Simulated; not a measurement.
# TbTe3: parallel and opposed starts, part 2 of 3

A self-consistent run ends on one state, which hangs on the start. Several orders of TbTe3 are therefore started and their energies compared.

Plane-wave spin-polarised DFT; first run at PBE with U = 6 eV on Tb f; each input names its own settings.

So far, largest site moment (μB): step 2 (start 1: ferro ++) 6.06.

In doubt: a part-filled 4f shell, where there is one, can sit in one of many states, so energies may not be the lowest and differences between runs may mislead.

## Step 3: Run 2 (antiferro q=(0,1/2,1/2) +−+−)

Level of this step: PBE with U = 6 eV on Tb f; plane-wave spin-polarised DFT, collinear, default PAW files, self-consistent single point.

Wavevectors q are in fractions of the reciprocal vectors of the first cell as typed.

Now an order with opposed moments, at the same cutoff and smearing.

The shells start from the occupation matrices of the lowest run so far, in the hope that the orders share one orbital state.

The cell is doubled to 16 atoms to hold this order.

input.yaml reads:

```yaml
crystal:
  lattice:
    - [2.1684922655, -13.1655424532, 0.0]
    - [4.336984531, 26.3310849064, 0.0]
    - [2.1684922655, 13.1655424532, 4.33865721]
  atoms:
    - { symbol: Tb, position: [0.17121879, 0.039390605, 0.75], spin: 6.0 }
    - { symbol: Tb, position: [0.17121879, 0.539390605, 0.75], spin: -6.0 }
    - { symbol: Tb, position: [0.82878121, 0.960609395, 0.25], spin: 6.0 }
    - { symbol: Tb, position: [0.82878121, 0.460609395, 0.25], spin: -6.0 }
    - { symbol: Te, position: [0.92464597, 0.662677015, 0.75] }
    - { symbol: Te, position: [0.92464597, 0.162677015, 0.75] }
    - { symbol: Te, position: [0.07535403, 0.337322985, 0.25] }
    - { symbol: Te, position: [0.07535403, 0.837322985, 0.25] }
    - { symbol: Te, position: [0.57533247, 0.837333765, 0.75] }
    - { symbol: Te, position: [0.57533247, 0.337333765, 0.75] }
    - { symbol: Te, position: [0.42466753, 0.162666235, 0.25] }
    - { symbol: Te, position: [0.42466753, 0.662666235, 0.25] }
    - { symbol: Te, position: [0.29318281, 0.9784086, 0.75] }
    - { symbol: Te, position: [0.29318281, 0.4784086, 0.75] }
    - { symbol: Te, position: [0.7068172, 0.021591405, 0.25] }
    - { symbol: Te, position: [0.7068172, 0.521591405, 0.25] }
magnetization:
  spin_polarized: true
kpoints:
  mp_grid: { grid: [6, 3, 6] }
hamiltonian:
  xc: pbe
  hubbard:
    occupation_matrices:
      a0_more:
        matrix:
          - [0.9957, -0.0002, 0.0, 0.0001, 0.0, 0.0006, 0.0]
          - [-0.0002, 0.9954, 0.0, -0.0001, 0.0, -0.0001, 0.0]
          - [0.0, 0.0, 0.9952, 0.0, 0.0, 0.0, 0.0001]
          - [0.0001, -0.0001, 0.0, 0.9954, 0.0, 0.0001, 0.0]
          - [0.0, 0.0, 0.0, 0.0, 0.9953, 0.0, 0.0]
          - [0.0006, -0.0001, 0.0, 0.0001, 0.0, 0.9957, 0.0]
          - [0.0, 0.0, 0.0001, 0.0, 0.0, 0.0, 0.9953]
      a0_less:
        matrix:
          - [0.4693, -0.1919, 0.0, 0.1196, 0.0, 0.4417, 0.0]
          - [-0.1919, 0.0861, 0.0, -0.0485, 0.0, -0.179, 0.0]
          - [0.0, 0.0, 0.0059, 0.0, -0.0001, 0.0, 0.0005]
          - [0.1196, -0.0485, 0.0, 0.0399, 0.0, 0.1143, 0.0]
          - [0.0, 0.0, -0.0001, 0.0, 0.0054, 0.0, -0.0002]
          - [0.4417, -0.179, 0.0, 0.1143, 0.0, 0.4237, 0.0]
          - [0.0, 0.0, 0.0005, 0.0, -0.0002, 0.0, 0.0061]
      a1_more:
        matrix:
          - [0.9957, 0.0002, 0.0, 0.0001, 0.0, -0.0006, 0.0]
          - [0.0002, 0.9954, 0.0, 0.0001, 0.0, -0.0001, 0.0]
          - [0.0, 0.0, 0.9952, 0.0, 0.0, 0.0, 0.0001]
          - [0.0001, 0.0001, 0.0, 0.9954, 0.0, -0.0001, 0.0]
          - [0.0, 0.0, 0.0, 0.0, 0.9953, 0.0, 0.0]
          - [-0.0006, -0.0001, 0.0, -0.0001, 0.0, 0.9957, 0.0]
          - [0.0, 0.0, 0.0001, 0.0, 0.0, 0.0, 0.9953]
      a1_less:
        matrix:
          - [0.4693, 0.1919, 0.0, 0.1196, 0.0, -0.4417, 0.0]
          - [0.1919, 0.0861, 0.0, 0.0485, 0.0, -0.179, 0.0]
          - [0.0, 0.0, 0.0059, 0.0, 0.0001, 0.0, 0.0005]
          - [0.1196, 0.0485, 0.0, 0.0399, 0.0, -0.1143, 0.0]
          - [0.0, 0.0, 0.0001, 0.0, 0.0054, 0.0, 0.0002]
          - [-0.4417, -0.179, 0.0, -0.1143, 0.0, 0.4237, 0.0]
          - [0.0, 0.0, 0.0005, 0.0, 0.0002, 0.0, 0.0061]
    sites:
      - { site: 0, l: f, u_eff: 6.0, starting_ns: [{ spin: up, occupation_matrix: a0_more }, { spin: down, occupation_matrix: a0_less }] }
      - { site: 1, l: f, u_eff: 6.0, starting_ns: [{ spin: up, occupation_matrix: a0_less }, { spin: down, occupation_matrix: a0_more }] }
      - { site: 2, l: f, u_eff: 6.0, starting_ns: [{ spin: up, occupation_matrix: a1_more }, { spin: down, occupation_matrix: a1_less }] }
      - { site: 3, l: f, u_eff: 6.0, starting_ns: [{ spin: up, occupation_matrix: a1_less }, { spin: down, occupation_matrix: a1_more }] }
scf:
  occupations: { method: fermi_dirac, width: 0.1 }
  lower_state_search: "off"
checkpoint:
  write: ground.run
  compress: false
  write_wavefunctions: false
  write_every: 100000
```

Command:

```sh
$ dft run input.yaml --threads 4 --pin off --max-ram 8192MiB --backend cpu --events-out ev --progress --plain --runs-dir out
```

Numbers of over 12 decimals in the logs are rounded to 6 here.

The log of the run:

```text
Warning: crystal.symmetry: narrowed to the stabiliser of the occupation matrices — unitary ops 2 → 1, anti-unitary 2 → 1; lowered by the specified shells (site 0, l: f), (site 1, l: f), (site 2, l: f), (site 3, l: f); largest admitted image defect 4.4e-16, smallest excluded 8.8e-1 — at a splitting's scale: the group the occupation matrices' own texture admits
Tb: projections on atomic orbitals take those of the free atom [Kr 4d10] 4f9 5s2 5p6 5d0 6s2, of charge +0.00 (hamiltonian.pseudopotentials.projection_atoms); the dataset's partial waves leave at most 4.5e-4 of an orbital's norm unspanned inside its sphere
Te: projections on atomic orbitals take those of the free atom [Kr] 4d10 5s2 5p4, of charge +0.00 (hamiltonian.pseudopotentials.projection_atoms); the dataset's partial waves leave at most 7.8e-6 of an orbital's norm unspanned inside its sphere
Engine: dft, aarch64-unknown-linux-gnu
Pseudopotentials: kind: paw
Pseudopotential: Tb, paw, valence charge 19, recommended cutoff 420 eV (normal), Tb.paw
Pseudopotential: Te, paw, valence charge 16, recommended cutoff 420 eV (normal), Te.paw
Functional definition: PBE
  parameter kappa = 0.804
  parameter beta = 0.066725
  exchange = pbe_x(kappa = kappa, mu = beta*pi^2/3)
  correlation = pbe_c(beta = beta)
Crystal: 16 atoms, lattice volume = 495.464 Å³
Basis set: ecut = 420 eV, 9683 PW (Γ)
Bands: 176, of which v1, the nominal top of the filled ones, is band 134 counted from 1 (133 counted from 0)
Symmetry: 1 space group operations
k-points: 56 of 108 (time reversal used)
Non-local potential: Tb, projectors of the file, l = 0: 3, l = 1: 2, l = 2: 2, l = 3: 3
Non-local potential: Te, projectors of the file, l = 0: 2, l = 1: 2, l = 2: 2, l = 3: 2
PAW form: soft (Blöchl's): semilocal exchange-correlation on the pseudo side does not see the compensation charge
PAW one-centre angular grid: Tb, 590 points (default); XC on 64 Gauss nodes
PAW one-centre angular grid: Te, 590 points (default); XC on 64 Gauss nodes
Initial density: superposition of atomic densities (chi_scale 0.1, normalization cell)
Starting moments: Σ|m| = 24 μB on 4 of 16 sites
Initial wavefunctions: pseudopotential atomic-orbital guess
Functional: x = pbe(κ = 0.804, μ = 0.219515), c = pbe(β = 0.066725)
SCF iter   1: F=—  HF=-123549.463624 eV  |F-HF|=—  |Δ(HF+E_count)|=         —  Δρ=3.42e-2 (↑3.42e-2 ↓3.42e-2)  dr2=1.39e1  dr2_m=2.71e0  M=0.000 μB ∫|m|=24.584 μB  β_m=1.00  ethr=3.10e-3  ⟨swp⟩=9.8  Hψ=41441  notcnv=0  defer=287
preconditioner: auto → Kerker (q_TF=auto, 2.463 Å⁻¹)  [metal: Δε(μ)=0.014 eV  Ē_g=8.688 eV  σ=0.100 eV  W_gap=0.03  n_scr=136 (ndim 8)  ℏωp=18.0 eV  f_vac=0.023  D(μ)=3.43/eV (n_scr^D=12)]
spin=Collinear: Kerker preconditioning applied to the charge; magnetization (m = ρ↑ − ρ↓) channel mixes plain (no charge-response kernel on spin).
SCF iter   2: F=—  HF=-123548.036671 eV  |F-HF|=—  |Δ(HF+E_count)|=    1.43e0  Δρ=1.51e-2 (↑1.51e-2 ↓1.51e-2)  dr2=7.66e0  dr2_m=3.72e-2  M=0.000 μB ∫|m|=24.773 μB  β_m=1.00  ethr=3.10e-3  ⟨swp⟩=5.2  Hψ=22409  notcnv=0  defer=811
SCF iter   3: F=—  HF=-123547.287187 eV  |F-HF|=—  |Δ(HF+E_count)|=   7.49e-1  Δρ=4.31e-3 (↑4.31e-3 ↓4.31e-3)  dr2=2.63e0  dr2_m=5.80e-3  M=0.000 μB ∫|m|=24.834 μB  β_m=1.00  ethr=2.86e-3  ⟨swp⟩=3.5  Hψ=16800  notcnv=0  defer=1100
SCF iter   4: F=—  HF=-123547.291281 eV  |F-HF|=—  |Δ(HF+E_count)|=   4.09e-3  Δρ=4.59e-3 (↑4.59e-3 ↓4.59e-3)  dr2=7.39e-1  dr2_m=1.39e-2  M=0.000 μB ∫|m|=24.882 μB  β_m=1.00  ethr=9.82e-4  ⟨swp⟩=4.9  Hψ=19712  notcnv=0  defer=655
SCF iter   5: F=—  HF=-123547.468382 eV  |F-HF|=—  |Δ(HF+E_count)|=   1.77e-1  Δρ=3.21e-3 (↑3.21e-3 ↓3.21e-3)  dr2=4.20e-1  dr2_m=6.81e-3  M=0.000 μB ∫|m|=24.880 μB  β_m=1.00  ethr=2.76e-4  ⟨swp⟩=2.1  Hψ=10814  notcnv=0  defer=655
SCF iter   6: F=—  HF=-123547.236248 eV  |F-HF|=—  |Δ(HF+E_count)|=   2.32e-1  Δρ=1.70e-3 (↑1.70e-3 ↓1.70e-3)  dr2=8.96e-2  dr2_m=3.19e-4  M=0.000 μB ∫|m|=24.829 μB  β_m=1.00  ethr=1.57e-4  ⟨swp⟩=3.0  Hψ=19729  notcnv=0  defer=677
SCF iter   7: F=—  HF=-123547.313954 eV  |F-HF|=—  |Δ(HF+E_count)|=   7.77e-2  Δρ=1.35e-3 (↑1.35e-3 ↓1.35e-3)  dr2=2.00e-2  dr2_m=1.66e-4  M=0.000 μB ∫|m|=24.810 μB  β_m=0.30  ethr=3.35e-5  ⟨swp⟩=2.0  Hψ=18299  notcnv=0  defer=684
Mixer restart at iter 7: flushing history
spin-set hold released at iteration 7 (site moments contracting): the magnetisation degrees of freedom join the quasi-Newton model from the next iteration; the mixer history was flushed
SCF iter   8: F=—  HF=-123547.353245 eV  |F-HF|=—  |Δ(HF+E_count)|=   3.93e-2  Δρ=1.18e-3 (↑1.18e-3 ↓1.18e-3)  dr2=1.64e-2  dr2_m=6.48e-5  M=0.000 μB ∫|m|=24.810 μB  β_m=0.65  ethr=7.47e-6  ⟨swp⟩=2.1  Hψ=16666  notcnv=0  defer=676
SCF iter   9: F=—  HF=-123547.396720 eV  |F-HF|=—  |Δ(HF+E_count)|=   4.35e-2  Δρ=1.88e-4 (↑1.88e-4 ↓1.88e-4)  dr2=1.53e-3  dr2_m=5.93e-6  M=0.000 μB ∫|m|=24.808 μB  β_m=0.64  ethr=6.11e-6  ⟨swp⟩=2.0  Hψ=17781  notcnv=0  defer=676
SCF iter  10: F=—  HF=-123547.395593 eV  |F-HF|=—  |Δ(HF+E_count)|=   1.13e-3  Δρ=1.68e-4 (↑1.68e-4 ↓1.68e-4)  dr2=1.17e-3  dr2_m=3.88e-6  M=0.000 μB ∫|m|=24.808 μB  β_m=0.68  ethr=5.70e-7  ⟨swp⟩=2.0  Hψ=17997  notcnv=0  defer=754
SCF iter  11: F=—  HF=-123547.395655 eV  |F-HF|=—  |Δ(HF+E_count)|=   6.21e-5  Δρ=7.24e-5 (↑7.24e-5 ↓7.24e-5)  dr2=5.31e-4  dr2_m=3.03e-7  M=0.000 μB ∫|m|=24.809 μB  β_m=0.84  ethr=4.36e-7  ⟨swp⟩=2.0  Hψ=16334  notcnv=0  defer=754
SCF iter  12: F=—  HF=-123547.395687 eV  |F-HF|=—  |Δ(HF+E_count)|=   3.19e-5  Δρ=3.27e-5 (↑3.27e-5 ↓3.27e-5)  dr2=2.48e-4  dr2_m=1.64e-8  M=0.000 μB ∫|m|=24.809 μB  β_m=0.92  ethr=1.98e-7  ⟨swp⟩=2.3  Hψ=13927  notcnv=0  defer=780
SCF iter  13: F=—  HF=-123547.395675 eV  |F-HF|=—  |Δ(HF+E_count)|=   1.21e-5  Δρ=1.06e-5 (↑1.06e-5 ↓1.06e-5)  dr2=4.76e-5  dr2_m=5.26e-8  M=0.000 μB ∫|m|=24.809 μB  β_m=0.96  ethr=9.27e-8  ⟨swp⟩=2.0  Hψ=10771  notcnv=0  defer=780
SCF iter  14: F=—  HF=-123547.395562 eV  |F-HF|=—  |Δ(HF+E_count)|=   1.13e-4  Δρ=5.83e-6 (↑5.83e-6 ↓5.83e-6)  dr2=3.47e-6  dr2_m=1.35e-9  M=0.000 μB ∫|m|=24.809 μB  β_m=0.98  ethr=1.77e-8  ⟨swp⟩=2.0  Hψ=10530  notcnv=0  defer=780
SCF iter  15: F=—  HF=-123547.395562 eV  |F-HF|=—  |Δ(HF+E_count)|=   1.54e-7  Δρ=2.96e-6 (↑2.96e-6 ↓2.96e-6)  dr2=3.73e-7  dr2_m=1.71e-9  M=0.000 μB ∫|m|=24.808 μB  β_m=0.88  ethr=1.30e-9  ⟨swp⟩=2.0  Hψ=14116  notcnv=0  defer=780
```

Run time: 4.3 min. Hardware: 4 threads of Arm Neoverse V2, shared host; peak memory 6.9 GiB.

Residual by cycle:

cycle, log10 residual and a bar from the least value:
```
        1        1.1 ##############################
        2        0.9 #############################
        4       -0.1 #########################
        5       -0.4 ########################
        6       -1.0 #####################
        7       -1.7 ###################
        9       -2.8 ##############
       10       -2.9 ##############
       11       -3.3 ############
       12       -3.6 ###########
       14       -5.5 ####
       15       -6.4
```

The run was cut off at its time limit.

After 15 cycles the residual stands at 3.7e-7.

## Step 4: Order 3, typed as antiferro q=(0,0,1/2) +−+−

The density is converged from the given moments; the state reached depends on that start.

The shells start from the occupation matrices of the lowest run so far, in the hope that the orders share one orbital state.

The cell is doubled to 16 atoms to hold this order.

input.yaml, the sections that differ from step 3:

```yaml
crystal:
  lattice:
    - [2.1684922655, -13.1655424532, 0.0]
    - [2.1684922655, 13.1655424532, 0.0]
    - [0.0, 0.0, 8.67731442]
  atoms:
    - { symbol: Tb, position: [0.17121879, 0.82878121, 0.375], spin: 6.0 }
    - { symbol: Tb, position: [0.17121879, 0.82878121, 0.875], spin: -6.0 }
    - { symbol: Tb, position: [0.82878121, 0.17121879, 0.125], spin: 6.0 }
    - { symbol: Tb, position: [0.82878121, 0.17121879, 0.625], spin: -6.0 }
    - { symbol: Te, position: [0.92464597, 0.07535403, 0.375] }
    - { symbol: Te, position: [0.92464597, 0.07535403, 0.875] }
    - { symbol: Te, position: [0.07535403, 0.92464597, 0.125] }
    - { symbol: Te, position: [0.07535403, 0.92464597, 0.625] }
    - { symbol: Te, position: [0.57533247, 0.42466753, 0.375] }
    - { symbol: Te, position: [0.57533247, 0.42466753, 0.875] }
    - { symbol: Te, position: [0.42466753, 0.57533247, 0.125] }
    - { symbol: Te, position: [0.42466753, 0.57533247, 0.625] }
    - { symbol: Te, position: [0.29318281, 0.7068172, 0.375] }
    - { symbol: Te, position: [0.29318281, 0.7068172, 0.875] }
    - { symbol: Te, position: [0.7068172, 0.29318281, 0.125] }
    - { symbol: Te, position: [0.7068172, 0.29318281, 0.625] }
kpoints:
  mp_grid: { grid: [6, 6, 3] }
# magnetization, hamiltonian, scf, checkpoint: as in step 3
```

The log of the run:

```text
[...]
Crystal: 16 atoms, lattice volume = 495.464 Å³
Basis set: ecut = 420 eV, 9705 PW (Γ), FFT grids on a1+a2, a2, a3
Bands: 176, of which v1, the nominal top of the filled ones, is band 134 counted from 1 (133 counted from 0)
Symmetry: 2 space group operations
k-points: 34 of 108 (time reversal used)
[...]
--- Specified on-site occupations, and those of the state reported ---
  electrons in the specified blocks: 32.0176 specified, 32.0177 found
  site 1 (l=f) ↑: largest change of an orbital's occupation 0.0010; electrons 1.0364 specified, 1.0362 found; spectral distance 0.0009
[...]
site 0 (l=f) ↓: largest change of an orbital's occupation 0.0010; electrons 1.0364 specified, 1.0362 found; spectral distance 0.0009
[...]
Occupation matrices written to <dir>
[key lines of the parts left out:]
SCF converged after 16 iterations
Magnetization: 0.0000 μB (134.0000 up, 134.0000 down)
Free energy (F): -123547.407697 eV
Fermi energy:    10.345723 eV
```

Wall time 2.5 min (4 threads); peak memory 4.8 GiB; 10 min of CPU time.

Site moment by atom:

```tsv
atom	site moment (μB)
Tb1	6.08
Tb2	-6.08
Tb3	6.08
Tb4	-6.08
Te5	0.00
Te6	0.00
Te7	0.00
Te8	0.00
Te9	-0.02
Te10	0.02
Te11	-0.02
Te12	0.02
Te13	-0.01
Te14	0.01
Te15	-0.01
Te16	0.01
```

The run ends antiferromagnetic, with moments up to 6.08 μB, 0.804 meV an atom below the first run in free energy.

(Part 2 of 3 ends here.)

[Logs and program files are shortened in this print: banners, set-up blocks, solver, clock and traceback lines can be left out without a mark of their own.]

[Logs are printed without paths, hosts, clocks, repeated set-up lines and the standing remarks that a program may print on its own settings, such as how far it seeks lower states.]

[Hosts, paths, dates, database ids (printed as entryN), source tags and the programs' standing remarks are cut or masked in the printed files.]

[Where a cell is said to come from a database of computed structures, the database is the Materials Project.]
